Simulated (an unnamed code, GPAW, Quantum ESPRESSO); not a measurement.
# The (100) face of LiPb (slab Li4Pb3): surface electronic structure, part 3 of 9

How far below the vacuum do the levels of the (100) face of LiPb (slab Li4Pb3) lie, and where along the normal do they sit?

unnamed code, Quantum ESPRESSO 7.5 and GPAW 26.7.0; DFT, PBEsol, plane-wave PAW, default files, scalar-relativistic (the session's first sound run).

So far, work function, upper face (eV): step 2 (relaxing the atoms) 2.9; step 3 (layer-resolved bands, DOS and potential) 2.84.

### 4. With spin–orbit coupling

This step: DFT, PBEsol, plane-wave PAW, default files, with spin-orbit coupling (unnamed code).

Spin–orbit coupling splits and shifts levels of heavy atoms, so the bands are solved again with spinors.

File input.yaml:

```yaml
crystal:
  lattice:
    - [3.5418427564, 0.0, 0.0]
    - [0.0, 3.5418427564, 0.0]
    - [0.0, 0.0, 23.6255282692]
  atoms:
    - { symbol: Li, position: [0.5, 0.5, 0.7112979872] }
    - { symbol: Pb, position: [1.0, 1.0, 0.647563033] }
    - { symbol: Li, position: [0.5, 0.5, 0.574957959] }
    - { symbol: Pb, position: [1.0, 1.0, 0.5] }
    - { symbol: Li, position: [0.5, 0.5, 0.425042041] }
    - { symbol: Pb, position: [1.0, 1.0, 0.352436967] }
    - { symbol: Li, position: [0.5, 0.5, 0.2887020128] }
kpoints:
  mp_grid: { grid: [10, 10, 1] }
  band_path:
    path: [[0.5, 0.5, 0.0], [0.0, 0.0, 0.0], [0.5, 0.0, 0.0], [0.5, 0.5, 0.0]]
    npoints: 20
scf:
  occupations: { method: fermi_dirac, width: 0.05 }
  n_extra_bands: 20
hamiltonian:
  xc: pbesol
  pseudopotentials: { kind: paw_fr }
output:
  forces: true
  write_potential: true
  volumetric_format: []
  fatbands: true
magnetization:
  noncollinear: true
  spin_orbit: true
```

Launch:

```sh
> dft run input.yaml --threads 4 --pin off --max-ram 12288MiB --backend cpu --events-out ev --progress --plain --runs-dir out
```

Numbers of over 12 decimals in the logs are rounded to 6 here.

What it wrote:

```text
[...]
non-collinear run that drives no moment, with spin-orbit: no starting moment large enough to seed its density (crystal.atoms[].spin), no starting occupations that ask for one, no magnetisation constraint and no magnetic field, so the semilocal B_xc is pinned to zero
Crystal: 7 atoms, lattice volume = 296.374 Å³
Basis set: ecut = 420 eV, 5795 PW (Γ), exchange–correlation on 48×48×320 points (8 copies of the dense FFT grid, shifted against one another)
Bands: 74, of which v1, the nominal top of the filled ones, is band 54 counted from 1 (53 counted from 0)
Symmetry: 16 space group operations + 16 with time reversal
[...]
k-points: 21 of 100
Projection manifold: j_resolved (fully-relativistic pseudo-atomic orbitals)
[...]
SCF iter   1: F=—  HF=-36192.694816 eV  |F-HF|=—  |Δ(HF+E_count)|=         —  Δρ=1.17e-2  dr2=3.88e0  dr2_m=0.00e0 (ungated)  ethr=3.10e-3  |M|=0.00e0 ∫|m|=0.00e0 μB  |m|>n=0.0e0 m-floor=0.0e0 τ_xc=0.0e0  β_m=1.00  ⟨swp⟩=10.2  Hψ=4853  notcnv=0  defer=80
[...]
spin=Noncollinear: LDOS preconditioning applied to the charge; magnetization (m_x, m_y, m_z) channels mix plain (no charge-response kernel on spin).
SCF iter   2: F=—  HF=-36191.743496 eV  |F-HF|=—  |Δ(HF+E_count)|=   9.51e-1  Δρ=8.08e-3  dr2=2.71e-1  dr2_m=0.00e0 (ungated)  ethr=3.10e-3  |M|=0.00e0 ∫|m|=0.00e0 μB  |m|>n=0.0e0 m-floor=0.0e0 τ_xc=0.0e0  β_m=0.91  ⟨swp⟩=4.4  Hψ=1821  notcnv=0  defer=246
[...]
SCF iter   8: F=-36191.702971 eV  HF=-36191.702971 eV  |F-HF|=5.28e-8  |Δ(HF+E_count)|=   1.15e-7  Δρ=2.73e-6  dr2=7.86e-8  dr2_m=0.00e0 (ungated)  ethr=1.85e-10  |M|=0.00e0 ∫|m|=0.00e0 μB  |m|>n=0.0e0 m-floor=0.0e0 τ_xc=0.0e0  ⟨swp⟩=24.1  Hψ=7884  notcnv=0
SCF 1 converged in 8 iterations: F = -36191.702971 eV  dr2 = 7.86e-8
[...]
SCF converged after 8 iterations
Magnetization: |M| = 0.0000 μB,  M = (+0.0000, +0.0000, +0.0000) μB
Absolute magnetization: 0.0000 μB (∫|m|)
  site 0: m = (+0.0000, +0.0000, +0.0000) μB, |m| = 0.0000 μB  (R = 1.21 Å)
  site 1: m = (+0.0000, +0.0000, +0.0000) μB, |m| = 0.0000 μB  (R = 1.21 Å)
  site 2: m = (+0.0000, +0.0000, +0.0000) μB, |m| = 0.0000 μB  (R = 1.25 Å)
  site 3: m = (+0.0000, +0.0000, +0.0000) μB, |m| = 0.0000 μB  (R = 1.27 Å)
  site 4: m = (+0.0000, +0.0000, +0.0000) μB, |m| = 0.0000 μB  (R = 1.25 Å)
  site 5: m = (+0.0000, +0.0000, +0.0000) μB, |m| = 0.0000 μB  (R = 1.21 Å)
  site 6: m = (+0.0000, +0.0000, +0.0000) μB, |m| = 0.0000 μB  (R = 1.21 Å)
Free energy (F): -36191.702971 eV
[...]
Internal energy: -36191.687016 eV  (E = F + TS)
E sigma→0 (E₀):  -36191.694994 eV
Entropy (-TS):   -0.015955 eV (-2.279 meV/atom)
Fermi energy:    2.439725 eV
[...]
--- Forces (eV/Å), atoms counted from 1 ---
  atom   1  Li     0.00000000     0.00000000    -0.04982676
  atom   2  Pb     0.00000000     0.00000000     0.05405853
  atom   3  Li    -0.00000000     0.00000000     0.01566001
  atom   4  Pb     0.00000000     0.00000000     0.00000000
  atom   5  Li    -0.00000000     0.00000000    -0.01566001
  atom   6  Pb     0.00000000     0.00000000    -0.05405853
  atom   7  Li     0.00000000     0.00000000     0.04982676
  max |Σ_I F_I| component: 6.94e-18 eV/Å
--- Band table (eV; the first three rows and the last of 21) ---
  k-point 0: bands = [... 50 lower, 3.2583, 3.2583, 3.6643, 3.6643, 4.7123, 4.7123, 4.7493, 4.7493, ... 16 higher]
  k-point 1: bands = [... 50 lower, 3.3080, 3.3080, 3.3172, 3.3172, 4.1032, 4.1032, 4.4547, 4.4547, ... 16 higher]
  k-point 2: bands = [... 50 lower, 2.2610, 2.2610, 2.4724, 2.4724, 2.9839, 2.9839, 3.7830, 3.7830, ... 16 higher]
  k-point 20: bands = [... 50 lower, 0.4292, 0.4292, 0.7169, 0.7169, 1.6802, 1.6802, 2.6812, 2.6812, ... 16 higher]
```

It took 79 s on 4 threads of Intel Xeon Platinum 8375C at 2.90GHz (Ice Lake), shared host; peak memory 2.3 GiB.

Numbers from this step:

```
free energy               : -36191.7030 eV
energy at zero smearing   : -36191.6950 eV
smearing term TS          : 0.01596 eV
Fermi energy              : 2.440 eV
work function, upper face : 2.725 eV
work function, lower face : 2.725 eV
```

Electronic bands along the path, in eV, zero at the Fermi level; # counts the bands kept:

| point | #7 | #8 | #9 | #10 | #11 | #12 | #13 | #14 |
| --- | --- | --- | --- | --- | --- | --- | --- | --- |
| M | -2.01 | -2.01 | -1.72 | -1.72 | -0.76 | -0.76 | 0.24 | 0.24 |
| halfway | -0.41 | -0.41 | -0.37 | -0.37 | 0.00 | 0.00 | 0.06 | 0.06 |
| Γ | 0.82 | 0.82 | 1.23 | 1.23 | 2.27 | 2.27 | 2.31 | 2.31 |
| halfway | -0.88 | -0.88 | -0.36 | -0.36 | 0.19 | 0.19 | 1.54 | 1.54 |
| X | -2.13 | -2.13 | -0.68 | -0.68 | 1.49 | 1.49 | 2.06 | 2.06 |
| halfway | -1.34 | -1.34 | -0.06 | -0.06 | 0.07 | 0.07 | 0.77 | 0.77 |
| M | -2.01 | -2.01 | -1.72 | -1.72 | -0.76 | -0.76 | 0.24 | 0.24 |

The two runs compared:

| quantity | this run | base run | difference |
| --- | --- | --- | --- |
| work function, upper face (eV) | 2.7252 | 2.8381 | -0.113 |
| work function, lower face (eV) | 2.7252 | 2.8381 | -0.113 |

The two runs differ clearly in the work function, upper face: 2.73 eV against 2.84 eV.

### 5. With LDA

This step: DFT, LDA, plane-wave PAW, default files, scalar-relativistic (unnamed code).

The run is repeated with LDA on the same cell, to see how much the levels hang on the functional.

File input.yaml:

```yaml
crystal:
  lattice:
    - [3.5418427564, 0.0, 0.0]
    - [0.0, 3.5418427564, 0.0]
    - [0.0, 0.0, 23.6255282692]
  atoms:
    - { symbol: Li, position: [0.5, 0.5, 0.7112979872] }
    - { symbol: Pb, position: [1.0, 1.0, 0.647563033] }
    - { symbol: Li, position: [0.5, 0.5, 0.574957959] }
    - { symbol: Pb, position: [1.0, 1.0, 0.5] }
    - { symbol: Li, position: [0.5, 0.5, 0.425042041] }
    - { symbol: Pb, position: [1.0, 1.0, 0.352436967] }
    - { symbol: Li, position: [0.5, 0.5, 0.2887020128] }
kpoints:
  mp_grid: { grid: [10, 10, 1] }
scf:
  occupations: { method: fermi_dirac, width: 0.05 }
  n_extra_bands: 10
hamiltonian:
  xc: lda
  pseudopotentials: { kind: paw }
output:
  forces: true
  write_potential: true
  volumetric_format: []
  eigenstates:
    kpoints:
      - [0.5, 0.5, 0.0]
      - [0.475, 0.475, 0.0]
      - [0.45, 0.45, 0.0]
      - [0.425, 0.425, 0.0]
      - [0.4, 0.4, 0.0]
      - [0.375, 0.375, 0.0]
      # [... 40 more points ...]
      - [0.5, 0.42857143, 0.0]
      - [0.5, 0.46428571, 0.0]
    e_range: [-8.0, 4.0]
    unfold:
      supercell_matrix: [[1, 0, 0], [0, 1, 0], [0, 0, 1]]
      layers:
        axis: 3
        edges: [0.119394, 0.388739, 0.399962, 0.600038, 0.61126, 0.880606]
```

What it wrote:

```text
[...]
Crystal: 7 atoms, lattice volume = 296.374 Å³
Basis set: ecut = 420 eV, 5795 PW (Γ)
Bands: 37, of which v1, the nominal top of the filled ones, is band 27 counted from 1 (26 counted from 0)
Symmetry: 16 space group operations
[...]
k-points: 21 of 100
[...]
SCF iter   1: F=—  HF=-35615.202132 eV  |F-HF|=—  |Δ(HF+E_count)|=         —  Δρ=4.08e-3  dr2=2.15e-1  ethr=1.77e-3  ⟨swp⟩=9.4  Hψ=4259  notcnv=0  defer=11
[...]
SCF iter   7: F=-35615.159268 eV  HF=-35615.159268 eV  |F-HF|=5.97e-10  |Δ(HF+E_count)|=   3.04e-8  Δρ=2.27e-6  dr2=2.50e-8  ethr=1.85e-10  ⟨swp⟩=16.3  Hψ=6282  notcnv=0
SCF 1 converged in 7 iterations: F = -35615.159268 eV  dr2 = 2.50e-8
[...]
SCF converged after 7 iterations
Free energy (F): -35615.159268 eV
[...]
Internal energy: -35615.137852 eV  (E = F + TS)
E sigma→0 (E₀):  -35615.148560 eV
Entropy (-TS):   -0.021416 eV (-3.059 meV/atom)
Fermi energy:    2.249037 eV
[...]
--- Forces (eV/Å), atoms counted from 1 ---
  atom   1  Li     0.00000000     0.00000000    -0.10475074
  atom   2  Pb     0.00000000     0.00000000    -0.04826516
  atom   3  Li     0.00000000     0.00000000    -0.00905598
  atom   4  Pb     0.00000000     0.00000000     0.00000000
  atom   5  Li     0.00000000     0.00000000     0.00905598
  atom   6  Pb     0.00000000     0.00000000     0.04826516
  atom   7  Li     0.00000000     0.00000000     0.10475074
  max |Σ_I F_I| component: 4.16e-17 eV/Å
--- Band table (eV; the first three rows and the last of 21) ---
  k-point 0: bands = [... 23 lower, 0.1844, 1.8188, 3.2189, 4.1064, 4.5970, 4.5970, 5.1067, 5.1315, ... 6 higher]
  k-point 1: bands = [... 23 lower, 0.2799, 1.9254, 3.3269, 3.5399, 3.9884, 4.2541, 4.7354, 4.8104, ... 6 higher]
  k-point 2: bands = [... 23 lower, 0.5521, 1.7694, 2.1149, 2.3288, 2.8746, 3.6524, 4.5609, 5.1395, ... 6 higher]
  k-point 20: bands = [... 23 lower, -0.3637, 0.1588, 0.1588, 1.0836, 1.0836, 2.2987, 4.1035, 4.5932, ... 6 higher]
```

Wall time 7 s (4 threads); peak memory 0.94 GiB; 26 s of CPU time.

This step gave:

```yaml
free_energy: -35615.1593 eV
energy_at_zero_smearing: -35615.1486 eV
smearing_term_ts: 0.02142 eV
fermi_energy: 2.249 eV
work_function_upper_face: 2.934 eV
work_function_lower_face: 2.934 eV
```

A(k,E), total over k along the path and E. Zero: Fermi level.

Ten even steps from '0' (0.0 eV⁻¹) to '9' (5.9 eV⁻¹), each cell a mean:
```
689221120256885322200012346976
962201203556665321154446853269
310020124486354212201333120013
021002025840014320012111311120
001000446522223300210000212100
000211476100001332000000032000
220045562221002430000001232222
013547610002221021012222013410
555566420000000023210000014245
113672012200000134100000211531
566412100122222102312222122255
553000120000000002541012222345
000000002210001221133332333200
000000000012221000024444310000
000000000000000000001210000000
000000000000000000000000000000
000000000000000000000000000000
000000000000000000000000000000
220000000000000000000000000022
222100000000000000000000001222
222210000000000000000000122222
122221000000000000001222122221
```
Columns: k along the path (Å⁻¹) from 0 to 3.03; rows upwards: E (eV) from -7.7 to 3.07.

Peaks of A(k,E) at the labelled points: for each region the eleven nearest the zero at most, each over 6 % of that point's highest, and the highest may be left out; weight and spread sum the levels within three half widths or 0.3 eV, so near peaks share levels. Peaks of the spectral function, the first 40 of 77 rows:

| point | weight on | E (eV) | A (1/eV) | weight near the peak | rms spread of levels (eV) |
| --- | --- | --- | --- | --- | --- |
| M | total | -7.22 | 4.058 | 1 | 0 |
| M | total | -6.7 | 4.143 | 1 | 0 |
| M | total | -6.08 | 4.076 | 1 | 0 |
| M | total | -2.62 | 8.11 | 2 | 0 |
| M | total | -2.1 | 8.106 | 2 | 0 |
| M | total | -1.16 | 8.038 | 2 | 0 |
| M | total | 0.04 | 4.009 | 1 | 0 |
| M | total | 1.86 | 4.316 | 1 | 0 |
| M | total | 2.38 | 8.929 | 3 | 0.069 |
| M | total | 2.74 | 8.767 | 3 | 0.107 |
| M | top | -7.22 | 0.751 | 0.179 | 0 |
| M | top | -6.7 | 1.713 | 0.422 | 0 |
| M | top | -6.08 | 1.076 | 0.262 | 0 |
| M | top | -2.62 | 1.743 | 0.421 | 0 |
| M | top | -2.1 | 3.284 | 0.823 | 0 |
| M | top | -1.16 | 1.923 | 0.476 | 0 |
| M | top | 0.04 | 0.719 | 0.177 | 0 |
| M | top | 1.86 | 1.426 | 0.334 | 0 |
| M | top | 2.38 | 2.905 | 0.841 | 0.054 |
| M | top | 2.74 | 2.163 | 0.628 | 0.093 |
| M | middle | -7.22 | 2.391 | 0.602 | 0 |
| M | middle | -6.7 | 0.435 | 0.087 | 0 |
| M | middle | -6.08 | 1.811 | 0.45 | 0 |
| M | middle | -2.62 | 4.245 | 1.066 | 0 |
| M | middle | -2.1 | 1.062 | 0.236 | 0 |
| M | middle | -1.16 | 4.104 | 1.027 | 0 |
| M | middle | 0.04 | 2.376 | 0.597 | 0 |
| M | middle | 1.86 | 1.043 | 0.23 | 0 |
| M | middle | 2.5 | 3.64 | 2.095 | 0.154 |
| M | middle | 2.74 | 4.053 | 1.635 | 0.113 |
| Γ | total | -3.4 | 3.995 | 1 | 0 |
| Γ | total | -2.06 | 4.001 | 1 | 0 |
| Γ | total | -0.44 | 3.968 | 1 | 0 |
| Γ | total | 0.96 | 4.024 | 1 | 0 |
| Γ | total | 1.86 | 4.315 | 1 | 0 |
| Γ | total | 2.34 | 8.299 | 2 | 0 |
| Γ | total | 2.88 | 11.93 | 3 | 0.012 |
| Γ | top | -3.4 | 0.786 | 0.196 | 0 |
| Γ | top | -2.06 | 1.479 | 0.371 | 0 |
| Γ | top | -0.44 | 1.361 | 0.343 | 0 |

The planar mean, electrostatic potential oscillates, so the rows of the table below give means over windows of 1.18 Å about each position, cut where the curve ends. Its maxima inside the range that stand out by 2 % of the span (Å: eV): 9.5: -0.693, 10.6: -0.565, 13.0: -0.565, 14.2: -0.693. Its minima: 8.3: -9.20, 10.0: -1.89, 11.8: -9.11, 13.6: -1.89, 15.4: -9.20.

From the Fermi level. Planar mean, electrostatic potential against z; means over each step:

z (Å), planar mean, electrostatic potential (eV) and a bar from the least value:
```
     0.59       2.93 ##############################
     1.77       2.93 ##############################
     2.95       2.93 ##############################
     4.13       2.86 ##############################
     5.31       2.35 ############################
     6.49      -0.75 ##################
     7.67      -5.71 #
     8.85      -6.01 
    10.03      -1.29 ################
    11.21      -5.43 ##
    12.39      -5.62 #
    13.57      -1.29 ################
    14.75      -5.83 #
    15.93      -5.86 #
    17.11      -0.83 #################
    18.29       2.32 ############################
    19.47       2.86 ##############################
    20.65       2.93 ##############################
    21.83       2.93 ##############################
    23.01       2.93 ##############################
```

Levels are drawn here with a half width of 0.08 eV, so heights of A(k,E) don't compare between steps with other widths.

The two runs compared:

| quantity | this run | base run | difference |
| --- | --- | --- | --- |
| work function, upper face (eV) | 2.934 | 2.8381 | 0.0959 |
| work function, lower face (eV) | 2.934 | 2.8381 | 0.0959 |

One result that differs is the work function, upper face, 2.93 eV against 2.84 eV.

(Part 3 of 9 ends here.)

[Logs are printed without paths, hosts, clocks, repeated set-up lines and the standing remarks that a program may print on its own settings, such as how far it seeks lower states.]

[Hosts, paths, dates, database ids (printed as entryN), source tags and the programs' standing remarks are cut or masked in the printed files.]

[Maps of the electrostatic potential energy from the unnamed code leave out the sawtooth potential of an applied field or a dipole correction, so their vacuum need not be flat; work functions include it.]
